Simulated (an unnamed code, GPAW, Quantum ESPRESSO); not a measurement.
# Bands by layer and vacuum level of monolayer SnSeS, part 7 of 9

Aim: the bands that angle-resolved photoemission would see on monolayer SnSeS, and the vacuum level. Spin–orbit coupling is left out of the bands unless a step names it.

unnamed code, Quantum ESPRESSO 7.5 and GPAW 26.7.0; DFT, LDA, plane-wave PAW, default files, scalar-relativistic (the session's first sound run).

So far. Step 4 (Layer-resolved bands, DOS and potential): The largest force component on a free atom is 0.098 eV/Å. The relaxation held a dispersion term that this run leaves out, so the two needn't agree; the term doesn't enter the levels.

**9. The same cell in GPAW**

This step: DFT, LDA, PAW datasets of GPAW, plane waves, scalar-relativistic (GPAW 26.7.0).

GPAW, with its own PAW datasets and plane waves, is a further check on the main run's cell.

File run.py:

```python
import json
import numpy as np
from ase import Atoms
from ase.parallel import paropen
from gpaw import GPAW, PW, FermiDirac, Mixer, MixerDif, setup_paths

atoms = Atoms(['S', 'Sn', 'Se'],
              cell=[[3.659909, 0.0, -0.0], [-1.829954, 3.169574, 0.0], [-0.0, 0.0, 18.035221]],
              scaled_positions=[[0.666667, 0.333333, 0.584594], [0.333333, 0.666667, 0.504131], [-0.0, -0.0, 0.415322]],
              pbc=(True, True, False))
params = dict(mode=PW(420),
              xc='LDA',
              kpts={'size': (12, 12, 1), 'gamma': True},
              occupations=FermiDirac(0.02),
              nbands=-8,
              maxiter=200,
              txt='gs.txt',
              mixer=Mixer(0.05, 8, 80),
              poissonsolver={'dipolelayer': 'xy'})
atoms.calc = calc = GPAW(**params)
atoms.get_potential_energy()
ef = calc.get_fermi_level()
nk, ns = len(calc.get_ibz_k_points()), calc.get_number_of_spins()
out = dict(free=atoms.get_potential_energy(force_consistent=True), ef=ef, nel=calc.get_number_of_electrons(), cell=atoms.cell[:], frac=atoms.get_scaled_positions(wrap=False),
           eig=[[calc.get_eigenvalues(k, s) for k in range(nk)] for s in range(ns)], forces=atoms.get_forces(apply_constraint=False))
out['v'] = calc.get_electrostatic_potential().mean(axis=(0, 1))
out['site_potential'] = calc.get_atomic_electrostatic_potentials()
dos = calc.dos(shift_fermi_level=False)
e = ef + np.arange(-30, 12, 0.05)
out['e'], out['dos'] = e - ef, dos.raw_dos(e, width=0.12)
kpts = [[0.333333, 0.333333, 0.0], [0.316667, 0.316667, 0.0], [0.3, 0.3, 0.0], [0.283333, 0.283333, 0.0], ..., [0.35, 0.3, 0.0]]  # list cut here
bands = calc.fixed_density(kpts=kpts, symmetry='off', txt='bands.txt', convergence={'bands': -2})
out['band_e'] = [[bands.get_eigenvalues(k, s) for k in range(len(kpts))] for s in range(ns)]
bands.write('bands.gpw', mode='all')
with paropen('out.json', 'w') as f:
    json.dump(out, f, default=lambda a: a.tolist())
```

Launch:

```console
$ OMP_NUM_THREADS=1 mpirun -n 4 gpaw python run.py > run.log
```

Numbers of over 12 decimals in the logs are rounded to 6 here.

The program printed:

```text
__  _  _
 | _ |_)|_||  |
 |__||  | ||/\| - 26.7.0

units:  Angstrom and eV
cores:  4
OpenMP: True

Versions:

Paths:

Git-hashes:

OMP_NUM_THREADS: 1

Environment variables:
  GPAW_CPUPY:          False
  GPAW_DEBUG:          False
  GPAW_MPI_BACKEND:    cgpaw
  GPAW_MPI_OPTIONS:    None
  GPAW_NO_C_EXTENSION: False
  GPAW_NO_GPU_MPI:     False
  GPAW_TRACE:          False
  GPAW_USE_GPUS:       False

Input parameters:
  mode=PW(ecut=420.0),
  kpts=MonkhorstPack(size=(12, 12, 1), gamma=True),
  maxiter=200,
  mixer=Pulay(name='pulay', nmaxold=8, beta=0.05, weight=80, sigma=0.015, g_ss=None),
  nbands=-8,
  occupations=Occupations(name='fermi-dirac', width=0.02, fixmagmom=False),
  poissonsolver=PoissonSolver(dipolelayer='xy'),
  xc=XC(name='LDA')

Diagonalizing LCAO Hamiltonian
Converting LCAO to pw mode

            S
        Sn

       Se

Atoms  # Å, Bohr magnetons
|   | symbol |         x |        y |         z |    initial magnetic moments |
|---|--------|-----------|----------|-----------|-----------------------------|
| 0 |      S |  1.829956 | 1.056524 | 10.543282 | ( 0.0000,  0.0000,  0.0000) |
| 1 |     Sn | -0.000001 | 2.113050 |  9.092114 | ( 0.0000,  0.0000,  0.0000) |
| 2 |     Se |  0.000000 | 0.000000 |  7.490424 | ( 0.0000,  0.0000,  0.0000) |

Unit cell  # Å
| periodic |         x |        y |         z |   lengths |     angles |
|----------|-----------|----------|-----------|-----------|------------|
|      yes |  3.659909 | 0.000000 | -0.000000 |  3.659909 |  90.000000 |
|      yes | -1.829954 | 3.169574 |  0.000000 |  3.659909 |  90.000000 |
|       no | -0.000000 | 0.000000 | 18.035221 | 18.035221 | 119.999995 |

Number of symmetries: 1
Symmetry operations  # r_c * U_cc + t_c -> r_c
|   | kind |            matrix            |
|---|------|------------------------------|
| 0 |  E   |  1, 0, 0,  0, 1, 0,  0, 0, 1 |

BZ-sampling:
  Number of BZ points: 144
  Number of IBZ points: 74

  Monkhorst-Pack size: [12, 12, 1]
  Monkhorst-Pack shift: [0.041667, 0.041667, 0.0]

K-points  # in reciprocal-cell coordinates
|     |                                coordinates |     weight |
|-----|--------------------------------------------|------------|
|   0 | ( -0.00000000,  -0.00000000,   0.00000000) | 0.00694444 |
|   1 | ( -0.00000000,   0.08333333,   0.00000000) | 0.01388889 |
|   2 | ( -0.00000000,   0.16666667,   0.00000000) | 0.01388889 |
|   3 | ( -0.00000000,   0.25000000,   0.00000000) | 0.01388889 |
|   4 | ( -0.00000000,   0.33333333,   0.00000000) | 0.01388889 |
|   5 | ( -0.00000000,   0.41666667,   0.00000000) | 0.01388889 |
|   6 | ( -0.00000000,   0.50000000,   0.00000000) | 0.00694444 |
|   7 | (  0.08333333,  -0.41666667,   0.00000000) | 0.01388889 |
|   8 | (  0.08333333,  -0.33333333,   0.00000000) | 0.01388889 |
|   9 | (  0.08333333,  -0.25000000,   0.00000000) | 0.01388889 |
| ... |                                            |            |
|  73 | (  0.50000000,   0.50000000,   0.00000000) | 0.00694444 |

Plane wave coefficients: 4124
Cutoff: 420.0 eV

Spin-components: 1 (collinear spins)
Bands:           21
Projectors:      16
Spin-degeneracy: 2
Datatype:        complex128

  Storage: CPU
  Wave functions: 101_171_616 bytes (25_292_904 per core)
  Projectors: 134_895_488 bytes (33_723_872 per core)

Parallelization:
  kpt:    4
  domain: 1
  band:   1

Density:
  Valence electrons: 26.0
  Components: 1
  Grid points: [18 18 90]
  Charge: 0.0  # |e|

Potential:
  Grid points: [18 18 90]

species:
  S:
    name:    Sulfur
    Z:       16.0
    valence: 6
    core:    10
    charge:  0.0  # [|e|]
    file:    S.LDA.gz
    compensation charges:
      type: gauss
      rc: 0.24  # [Å]
      lmax: 2
    cutoffs:
      filter: 1.77  # [Å]
      core: 1.66  # [Å]
    projectors
    | kind |    occ | energy [eV] | rcut [Å] |
    |------|--------|-------------|----------|
    |   3s |  2.000 |     -17.278 |    0.974 |
    |   3p |  4.000 |      -7.106 |    0.979 |
    |    s |        |       9.933 |    0.974 |
    |    p |        |      20.105 |    0.979 |
    |    d |        |       0.000 |    0.900 |

    Using partial waves for S as LCAO basis

  Sn:
    name:    Tin
    Z:       50.0
    valence: 14
    core:    36
    charge:  0.0  # [|e|]
    file:    Sn.LDA.gz
    compensation charges:
      type: gauss
      rc: 0.38  # [Å]
      lmax: 2
    cutoffs:
      filter: 2.23  # [Å]
      core: 2.35  # [Å]
    projectors
    | kind |    occ | energy [eV] | rcut [Å] |
    |------|--------|-------------|----------|
    |   5s |  2.000 |     -10.799 |    1.201 |
    |   5p |  2.000 |      -3.869 |    1.270 |
    |   4d | 10.000 |     -25.910 |    1.185 |
    |    s |        |      16.413 |    1.201 |
    |    p |        |      23.342 |    1.270 |
    |    d |        |       1.302 |    1.185 |

    Using partial waves for Sn as LCAO basis

  Se:
    name:    Selenium
    Z:       34.0
    valence: 6
    core:    28
    charge:  0.0  # [|e|]
    file:    Se.LDA.gz
    compensation charges:
      type: gauss
      rc: 0.27  # [Å]
      lmax: 2
    cutoffs:
      filter: 1.77  # [Å]
      core: 2.67  # [Å]
    projectors
    | kind |    occ | energy [eV] | rcut [Å] |
    |------|--------|-------------|----------|
    |   4s |  2.000 |     -17.472 |    0.847 |
    |   4p |  4.000 |      -6.656 |    1.005 |
    |    s |        |       9.739 |    0.847 |
    |    p |        |      20.555 |    1.005 |
    |    d |        |       0.000 |    0.847 |

    Using partial waves for Se as LCAO basis

Reference energy: -244707.344395  # eV

eigensolver:
  PPCG
  Converge bands: occupied
  niter=2

density mixing:
  Pulay-Mixer
  Linear mixing parameters: 0.05
  Old densities: 8
  Fourier metric: weight=80, sigma=0.015

occupation numbers:
  Fermi-Dirac:
    width: 0.0200  # eV

<gpaw.new.pw.poisson.DipoleLayerPWPoissonSolver object at 0xaf023bd6210>
xc functional:
  name: None

convergence criteria:
- Maximum [total energy] change in last 3 cyles: 0.0005 eV / valence electron
- Maximum integral of absolute [dens]ity change: 0.0001 electrons / valence electron
- Maximum integral of absolute [eigenst]ate change: 4e-08 eV^2 / valence electron
maximum number of iterations: 200

SCF iterations
|iter     |      energy | eigst |  dens |
|---------|-------------|-------|-------|
|iter:   1|  -14.742467 | +0.11 |       |
|iter:   2|  -14.679745 | -1.70 | -1.19 |
|iter:   3|  -14.435899 | -2.00 | -1.24 |
|iter:   4|  -14.406679 | -2.63 | -1.48 |
|iter:   5|  -14.394891 | -3.20 | -1.62 |
|iter:   6|  -14.388645 | -3.20 | -1.74 |
|iter:   7|  -14.391120c| -3.43 | -2.11 |
|iter:   8|  -14.384859c| -3.47 | -2.03 |
|iter:   9|  -14.384838c| -4.81 | -3.11 |
|iter:  10|  -14.384831c| -5.42 | -3.14 |
|iter:  11|  -14.384830c| -6.56 | -3.68 |
|iter:  12|  -14.384833c| -6.72 | -3.76 |
|iter:  13|  -14.384833c| -7.31 | -4.02c|
|iter:  14|  -14.384833c| -7.83c| -4.47c|

Converged in 14 steps
Energy contributions relative to reference atoms: (reference = -244707.344395)

Energy contributions:
  Kinetic:          25.751408
  Coulomb:         -23.251027
  Zero:             -0.043932
  External:          0.000000
  Xc:              -16.841282
  Entropy:          -0.000000
  Spinorbit:         0.000000
  ----------------------------
  Free energy:     -14.384833
  Extrapolated:    -14.384833

dipole moment: (-8.072626, -10.944523, -0.018752)  # |e|*Ang

Fermi level: -1.960
Eigenvalues  # (at kpt = [-0.000, -0.000, 0.000])
| band index |      eig [eV] | occ [0-2] |
|------------|---------------|-----------|
|          0 |       -23.563 |     2.000 |
|        ... |               |           |
|          5 |       -16.556 |     2.000 |
|          6 |       -14.855 |     2.000 |
|          7 |        -8.138 |     2.000 |
|          8 |        -3.874 |     2.000 |
|          9 |        -3.378 |     2.000 |
|         10 |        -3.378 |     2.000 |
|         11 |        -2.381 |     2.000 |
|         12 |        -2.381 |     2.000 |
|         13 |        -0.564 |     0.000 |
|         14 |         0.873 |     0.000 |
|         15 |         2.427 |     0.000 |
|         16 |         2.427 |     0.000 |
|         17 |         3.273 |     0.000 |
|         18 |         3.560 |     0.000 |
|         19 |         4.337 |     0.000 |
|         20 |         5.613 |     0.000 |

Gap: 0.817 eV
Transition (v -> c):
  (s=0, k=0, n=12, [-0.00, -0.00, 0.00]) -> (s=0, k=73, n=13, [0.50, 0.50, 0.00])
Direct/indirect transitions are different
Direct gap: 1.334 eV
Transition at: (s=0, k=73, n=12, [0.50, 0.50, 0.00])
vacuum-level: 3.827  # V
Workfunctions: 5.935, 5.640 eV (top, bottom)

Forces  # eV/Ang
|        x |        y |        z |
|----------|----------|----------|
| -0.00001 |  0.00001 |  0.05591 |  # S    0
|  0.00002 | -0.00001 |  0.00822 |  # Sn   1
| -0.00000 |  0.00000 | -0.06156 |  # Se   2

```

Numbers from this step:

```
free energy                                                         : -14.38 eV
Fermi energy                                                        : -1.960 eV
gap on the k-mesh                                                   : 0.8172 eV
ionisation potential, upper face                                    : 6.356 eV
upper vacuum level less the lowest empty level (Kohn–Sham affinity) : 5.539 eV
ionisation potential, lower face                                    : 6.061 eV
```

A(k,E), total over k along the path and E. Zero: valence-band maximum.

Ten even steps from '_' (0.01 eV⁻¹) to '@' (3.46 eV⁻¹), each cell a mean:
```
%%##--..::====::::====::::::--++##==--========**++++##%%%%%%
____::--==--==####==++######++==________________..--..______
________________..==--______::--====----========--__________
____________________::==--==::______________________________
________________..______..__________________________________
....::----====------==..__..--====--______________________..
----::..______________::==--______..--::____________--==----
______________________________________..----::..::--..______
____________________________________________::--..__________
________________..--==##%%##======--::..____________________
__..::------====++====::::::==..__..::--====++++==--......__
##**==....--++++**++##@@@@@@%%@@**========----====++**######
____::----====--..++**------++==####::______________________
______..--::____++==__________--..::**##++====--::..________
____::--..__::**::______________--..__..--====++****==--____
--==::--==++++::__________________--::____________..==--==--
@@##++--==--________________________::--..____________--**@@
....--::________________________________--==--::::--==--::..
____________________________________________..::..__________
____________..--====----------====--..______________________
________..----______________________::--..__________________
____..----______________________________----..______________
```
Columns: k along the path (Å⁻¹) from 0 to 2.71; rows upwards: E (eV) from -7.28 to 5.51.

Peaks of A(k,E) at the labelled points: for each region the eleven nearest the zero at most, each over 6 % of that point's highest, and the highest may be left out; weight and spread sum the levels within three half widths or 0.3 eV, so near peaks share levels. Peaks of the spectral function, the first 40 of 84 rows:

```csv
point,weight on,E (eV),A (1/eV),weight near the peak,rms spread of levels (eV)
K,total,-4.3,4.391,2,0.129
K,total,-4.04,4.698,3,0.207
K,total,-3.78,4.412,2,0.125
K,total,-1.24,4.686,2,0.086
K,total,-1.08,4.68,2,0.086
K,total,1.96,3.981,1,0
K,total,5.34,5.889,2,0.048
K,top,-4.3,1.639,0.595,0.122
K,top,-4.04,1.083,0.928,0.223
K,top,-3.78,1.427,0.539,0.122
K,top,-1.24,1.69,0.664,0.086
K,top,-1.08,1.426,0.664,0.086
K,top,1.96,1.244,0.312,0
K,top,5.36,1.587,0.511,0.047
K,middle,-4.3,0.901,0.424,0.129
K,middle,-4.04,0.948,0.467,0.164
K,middle,-3.8,0.277,0.259,0.093
K,middle,-1.22,0.363,0.18,0.084
K,middle,-1.06,0.482,0.18,0.084
K,middle,1.96,0.926,0.233,0
K,middle,5.3,1.708,0.576,0.047
K,bottom,-4.28,0.772,0.491,0.12
K,bottom,-4.04,1.51,0.834,0.188
K,bottom,-3.78,1.494,0.678,0.125
K,bottom,-1.24,1.619,0.732,0.086
K,bottom,-1.08,1.802,0.732,0.086
K,bottom,1.96,1.338,0.336,0
K,bottom,5.3,1.677,0.544,0.047
Γ,total,-5.76,3.983,1,0
Γ,total,-1.5,4.18,1,0
Γ,total,-1,8.11,2,0
Γ,total,0,8.034,2,0
Γ,total,1.82,4.017,1,0
Γ,total,3.26,4.005,1,0
Γ,total,4.8,7.953,2,0
Γ,top,-5.76,1.18,0.296,0
Γ,top,-1.5,1.435,0.331,0
Γ,top,-1,4.938,1.233,0
Γ,top,0,0.402,0.091,0
Γ,top,1.82,0.986,0.246,0
```

From the valence-band maximum. Planar mean, electrostatic potential against z:

```csv
z (Å),"planar mean, electrostatic potential (eV)"
0.0,6.21
0.5,6.06
1.0,6.06
1.5,6.06
2.0,6.06
2.5,6.06
3.0,6.06
3.5,6.06
4.0,6.06
4.5,6.06
5.0,6.04
5.5,5.95
6.0,5.54
6.5,3.72
7.0,-3.53
7.5,-15.1
8.0,-5.86
8.5,-6.21
9.0,-15.5
9.5,-9.96
10.0,-5.31
10.5,-12.9
11.0,-2.52
11.5,4.30
12.0,5.92
12.5,6.27
13.0,6.34
13.5,6.35
14.0,6.35
14.5,6.36
15.0,6.36
15.5,6.36
16.0,6.36
16.5,6.36
17.0,6.36
17.5,6.36
```

The DOS has structure finer than the step of the table below, so its rows give means over 1 eV, whole bins alone (the curve runs from -22.6 to 6.32 eV). Peaks (eV: height): -21.2: 35.2, -11.7: 5.25, -1.1: 4.74, 5.4: 6.16.

Table of DOS by E, zero at the valence-band maximum; means over each step:

```csv
E (eV),DOS (states/eV/cell)
-22,0.00671
-21,9.99
-20,0
-19,0
-18,0
-17,0
-16,0
-15,0
-14,0.456
-13,0.830
-12,2.64
-11,0.0786
-10,0
-9,0
-8,0.193
-7,1.06
-6,0.742
-5,0.734
-4,1.34
-3,2.22
-2,1.43
-1,3.56
0,0.722
1,0.479
2,1.40
3,0.135
4,0.961
5,2.84
```

Levels are drawn here with a half width of 0.08 eV, so heights of A(k,E) don't compare between steps with other widths.

[end of part 7 of 9]

[Logs are printed without paths, hosts, clocks, repeated set-up lines and the standing remarks that a program may print on its own settings, such as how far it seeks lower states.]

[Hosts, paths, dates, database ids (printed as entryN), source tags and the programs' standing remarks are cut or masked in the printed files.]

[Maps of the electrostatic potential energy from the unnamed code leave out the sawtooth potential of an applied field or a dipole correction, so their vacuum need not be flat; work functions include it.]
